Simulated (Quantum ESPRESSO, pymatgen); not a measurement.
# Ba2MnMoO6: is the PBEsol cell converged?, part 2 of 2

The experiment: a structure determination of Ba2MnMoO6 (Zeitschrift fuer Naturforschung, Teil B. Anorganische Chemie, Organische Chemie 58 571 2003; from the Crystallography Open Database) gives coordinates of symmetry Fm-3m and, in the standard setting, a = 8.1817 Å; the temperature isn't stated. Of 1 other database entry left by a screen for date, conditions and known doubts (one for each paper, copies merged, outliers from papers on other subjects dropped), 1 agrees within 0.3 % on the edges; its volume differs by -0.5 %. The runs start from another database entry of the same phase, one of these (a = 8.1680 Å). The calculations give a static lattice, without the thermal and zero-point expansion that the measured cell holds, so a cell somewhat smaller than measured can be the better one. The base settings aren't converged: a denser mesh moves the PBEsol volume by +0.3 %. Before PBEsol is judged against this, how far do numerical settings move its result?

Plane-wave DFT relaxations.

So far. Step 3 (PBEsol, k-mesh 3×3×3): PBEsol, k-mesh 3×3×3: volume error -3.9 %, against -6.1 % for PBEsol; the edges move by 0.79 % at most. The moment changes too, from 3.51 to 4.33 μB, and moment and volume are coupled. Step 4 (PBEsol, cutoff 735 eV): PBEsol, cutoff 735 eV: volume error -6.2 %, against -6.1 % for PBEsol; the edges move by 0.02 % at most.

## (5) PBEsol, cutoff 408 eV

Level of this step: DFT, PBEsol, plane waves, GBRV 1.5 ultrasoft potentials, scalar-relativistic, ferromagnetic start, cell and ions relaxed at zero pressure, no thermal or zero-point expansion (Quantum ESPRESSO).

This run takes the base input with another plane-wave cutoff, for wavefunctions and density alike. Stress converges more slowly with the basis than energy does, so cells feel a low cutoff first.

File pw.in:

```
&control
  calculation = 'vc-relax'
  pseudo_dir = './'
  outdir = './tmp'
  disk_io = 'none'
  tstress = .true.
  tprnfor = .true.
  forc_conv_thr = 3.89e-04
  etot_conv_thr = 1.0e-4
  nstep = 60
/
&system
  ibrav = 0
  nat = 10
  ntyp = 4
  ecutwfc = 30
  ecutrho = 180
  occupations = 'smearing'
  smearing = 'fd'
  degauss = 0.00367
  nspin = 2
  starting_magnetization(2) = 0.60
  starting_magnetization(3) = 0.40
/
&electrons
  conv_thr = 5.0e-08
  mixing_beta = 0.4
  electron_maxstep = 120
/
&ions
/
&cell
  press_conv_thr = 0.15
/
ATOMIC_SPECIES
  Ba 137.327 ba_pbesol_v1.uspp.F.UPF
  Mn 54.938 mn_pbesol_v1.5.uspp.F.UPF
  Mo 95.950 mo_pbesol_v1.uspp.F.UPF
  O 15.999 o_pbesol_v1.2.uspp.F.UPF
CELL_PARAMETERS angstrom
  0.00000000 4.08400000 4.08400000
  4.08400000 0.00000000 4.08400000
  4.08400000 4.08400000 0.00000000
ATOMIC_POSITIONS crystal
  Ba 0.25000000 0.25000000 0.25000000
  Ba 0.75000000 0.75000000 0.75000000
  Mn 0.00000000 0.00000000 0.00000000
  Mo 0.50000000 0.50000000 0.50000000
  O 0.73570000 0.26430000 0.26430000
  O 0.26430000 0.73570000 0.26430000
  O 0.26430000 0.73570000 0.73570000
  O 0.73570000 0.26430000 0.73570000
  O 0.26430000 0.26430000 0.73570000
  O 0.73570000 0.73570000 0.26430000
K_POINTS automatic
  6 6 6 0 0 0
```

Run with:

```
OMP_NUM_THREADS=1 mpirun -n 4 pw.x -nk 4 -in pw.in > pw.x.log
```

The log of the run:

```text
[banner, memory and clock lines left out]
Program PWSCF v.7.5 starts

          URL

     Message from routine setup:
     using ibrav=0 with symmetry is DISCOURAGED, use correct ibrav instead

     G-vector sticks info

     bravais-lattice index     =            0
     lattice parameter (alat)  =      10.9144  a.u.
     unit-cell volume          =     919.3562 (a.u.)^3
     number of atoms/cell      =           10
[...]
Computing stress (Cartesian axis) and pressure

     negative rho (up, down):  8.798E-02 8.767E-02
          total   stress  (Ry/bohr**3)                   (kbar)     P=      -62.31
[...]
0.00000000  -0.00042357  -0.00000000            0.00      -62.31       -0.00
  -0.00000000  -0.00000000  -0.00042357           -0.00       -0.00      -62.31

     Message from routine punch:
     Nothing written, as per user request (disk_io='none')

     [... timings left out ...]
[key lines of the parts left out:]
!    total energy              =    -684.95173717 Ry
total magnetization       =     2.66 Bohr mag/cell
the Fermi energy is    13.9967 ev
convergence has been achieved in  17 iterations
```

Run time: 4.4 min. Hardware: 4 MPI ranks of Arm Neoverse V2, shared host; peak memory 0.74 GiB; 17 min of CPU time.

Conventional cell: a = 7.8811 Å (-3.67 %); volume 12.238 Å³ an atom; total moment 2.66 μB a primitive cell.

The last calculation, on a fresh basis, leaves -6.23 GPa. So large a residue means that the walk and the final basis disagree, and the cell can't be trusted at this setting.

PBEsol, cutoff 408 eV: volume error -10.6 %, against -6.1 % for PBEsol; the edges move by 1.62 % at most. The moment changes too, from 3.51 to 2.66 μB, and moment and volume are coupled.

It is left out of the comparison.

## (6) PBEsol, k-mesh 8×8×8

This run takes the base input with another k-mesh, to see whether the cell has converged in Brillouin-zone sampling.

pw.in, as its differences from that of step 5:

```diff
@@ -15,4 +15,4 @@
   ntyp = 4
-  ecutwfc = 30
-  ecutrho = 180
+  ecutwfc = 40
+  ecutrho = 240
   occupations = 'smearing'
@@ -55,2 +55,2 @@
 K_POINTS automatic
-  6 6 6 0 0 0
+  8 8 8 0 0 0
```

The log of the run:

```text
[banner, memory and clock lines left out]
Program PWSCF v.7.5 starts

          URL

     Message from routine setup:
     using ibrav=0 with symmetry is DISCOURAGED, use correct ibrav instead

     G-vector sticks info

     bravais-lattice index     =            0
     lattice parameter (alat)  =      10.9144  a.u.
     unit-cell volume          =     919.3562 (a.u.)^3
     number of atoms/cell      =           10
[...]
Computing stress (Cartesian axis) and pressure

     negative rho (up, down):  8.731E-02 8.742E-02
          total   stress  (Ry/bohr**3)                   (kbar)     P=        0.01
[...]
-0.00000000   0.00000004  -0.00000000           -0.00        0.01       -0.00
   0.00000000   0.00000000   0.00000004            0.00        0.00        0.01

     Message from routine punch:
     Nothing written, as per user request (disk_io='none')

     [... timings left out ...]
[key lines of the parts left out:]
!    total energy              =    -685.03866297 Ry
total magnetization       =     3.63 Bohr mag/cell
the Fermi energy is    13.0237 ev
convergence has been achieved in  15 iterations
```

The job ended after 10 min (4 MPI ranks; peak memory 1.1 GiB).

Conventional cell: a = 8.0194 Å (-1.98 %); volume 12.893 Å³ an atom; total moment 3.63 μB a primitive cell.

PBEsol, k-mesh 8×8×8: volume error -5.8 %, against -6.1 % for PBEsol; the edges move by 0.11 % at most.

## (7) PBEsol (QE, PseudoDojo)

Quantum ESPRESSO runs PBEsol again with another set of potentials, PseudoDojo 0.4.1 norm-conserving, and a cutoff of 1143 eV that wasn't tested.

pw.in, as its differences from that of step 6:

```diff
@@ -15,4 +15,4 @@
   ntyp = 4
-  ecutwfc = 40
-  ecutrho = 240
+  ecutwfc = 84
+  ecutrho = 336
   occupations = 'smearing'
@@ -35,6 +35,6 @@
 ATOMIC_SPECIES
-  Ba 137.327 ba_pbesol_v1.uspp.F.UPF
-  Mn 54.938 mn_pbesol_v1.5.uspp.F.UPF
-  Mo 95.950 mo_pbesol_v1.uspp.F.UPF
-  O 15.999 o_pbesol_v1.2.uspp.F.UPF
+  Ba 137.327 Ba.upf
+  Mn 54.938 Mn.upf
+  Mo 95.950 Mo.upf
+  O 15.999 O.upf
 CELL_PARAMETERS angstrom
@@ -55,2 +55,2 @@
 K_POINTS automatic
-  8 8 8 0 0 0
+  6 6 6 0 0 0
```

The log of the run:

```text
[banner, memory and clock lines left out]
Program PWSCF v.7.5 starts

          URL

     Message from routine setup:
     using ibrav=0 with symmetry is DISCOURAGED, use correct ibrav instead

     G-vector sticks info

     bravais-lattice index     =            0
     lattice parameter (alat)  =      10.9144  a.u.
     unit-cell volume          =     919.3562 (a.u.)^3
     number of atoms/cell      =           10
[...]
Computing stress (Cartesian axis) and pressure

          total   stress  (Ry/bohr**3)                   (kbar)     P=       -1.95
[...]
0.00000000  -0.00001324   0.00000000            0.00       -1.95        0.00
   0.00000000   0.00000000  -0.00001324            0.00        0.00       -1.95

     Message from routine punch:
     Nothing written, as per user request (disk_io='none')

     [... timings left out ...]
[key lines of the parts left out:]
!    total energy              =    -669.12851150 Ry
total magnetization       =     3.55 Bohr mag/cell
the Fermi energy is    13.1573 ev
convergence has been achieved in  15 iterations
```

Elapsed: 11 min, on 4 MPI ranks; peak memory 1.1 GiB.

Conventional cell: a = 8.0016 Å (-2.20 %); volume 12.808 Å³ an atom; total moment 3.55 μB a primitive cell.

PBEsol (QE, PseudoDojo): volume error -6.5 %, against -6.1 % for PBEsol; the edges move by 0.11 % at most.

## (8) Side by side

| run | Δa (%) | ΔV (%) | largest atom shift from the start (Å) | wall time |
| --- | --- | --- | --- | --- |
| PBEsol | -2.09 | -6.1 | 0.066 | 6.5 min |
| PBEsol, k-mesh 3×3×3 | -1.32 | -3.9 | 0.036 | 2.1 min |
| PBEsol, cutoff 735 eV | -2.11 | -6.2 | 0.066 | 11 min |
| PBEsol, k-mesh 8×8×8 | -1.98 | -5.8 | 0.062 | 10 min |
| PBEsol (QE, PseudoDojo) | -2.20 | -6.5 | 0.067 | 11 min |

Shifts are changes of fractional coordinates times the final cell. Quantum ESPRESSO times are on 4 MPI ranks of Arm Neoverse V2, shared host.

## (9) Summary of results

```yaml
measured_volume: 13.692 Å³ an atom
pbesol_base_settings: 12.851 Å³ an atom (-6.1 %)
range_over_the_runs_of_the_table: -6.5 to -3.9 %
```

What this shows: Among the runs of the table, settings and potentials move the PBEsol volume by 2.2 points at most (PBEsol, k-mesh 3×3×3) and single edges by 0.77 %, against a volume error of -6.1 % in the base run. A denser mesh and a higher cutoff move no edge by more than 0.11 %, so the base run isn't converged beyond that, and a plateau wasn't shown. With other potentials the volume differs by -0.3 points (PBEsol (QE, PseudoDojo)); their own cutoffs and meshes weren't tested, so this compares set-ups and not programs. Thermal and zero-point motion add to the measured volume, from a few tenths of a percent in stiff or open networks to a few percent in soft salts, soft metals and crystals of the lightest elements. A static lattice lacks it, so the fair target lies below the measured volume, by an amount that wasn't calculated. The other entries differ from the reference by up to 0.5 % in volume. All magnetic runs start ferromagnetic and no other order was tried. Where the real compound is an antiferromagnet or a paramagnet, as most 3d oxides, halides and chalcogenides are, the errors mix the functional with the wrong order and are no fair test of it. The series held 10 more runs that this account leaves out, of which 2 used unsound settings on purpose. Their results may lie outside the ranges given here.

[Logs are printed without paths, hosts, clocks, repeated set-up lines and the standing remarks that a program may print on its own settings, such as how far it seeks lower states.]

[Hosts, paths, dates, database ids (printed as entryN), source tags and the programs' standing remarks are cut or masked in the printed files.]

[Quantum ESPRESSO's closing line is left out.]
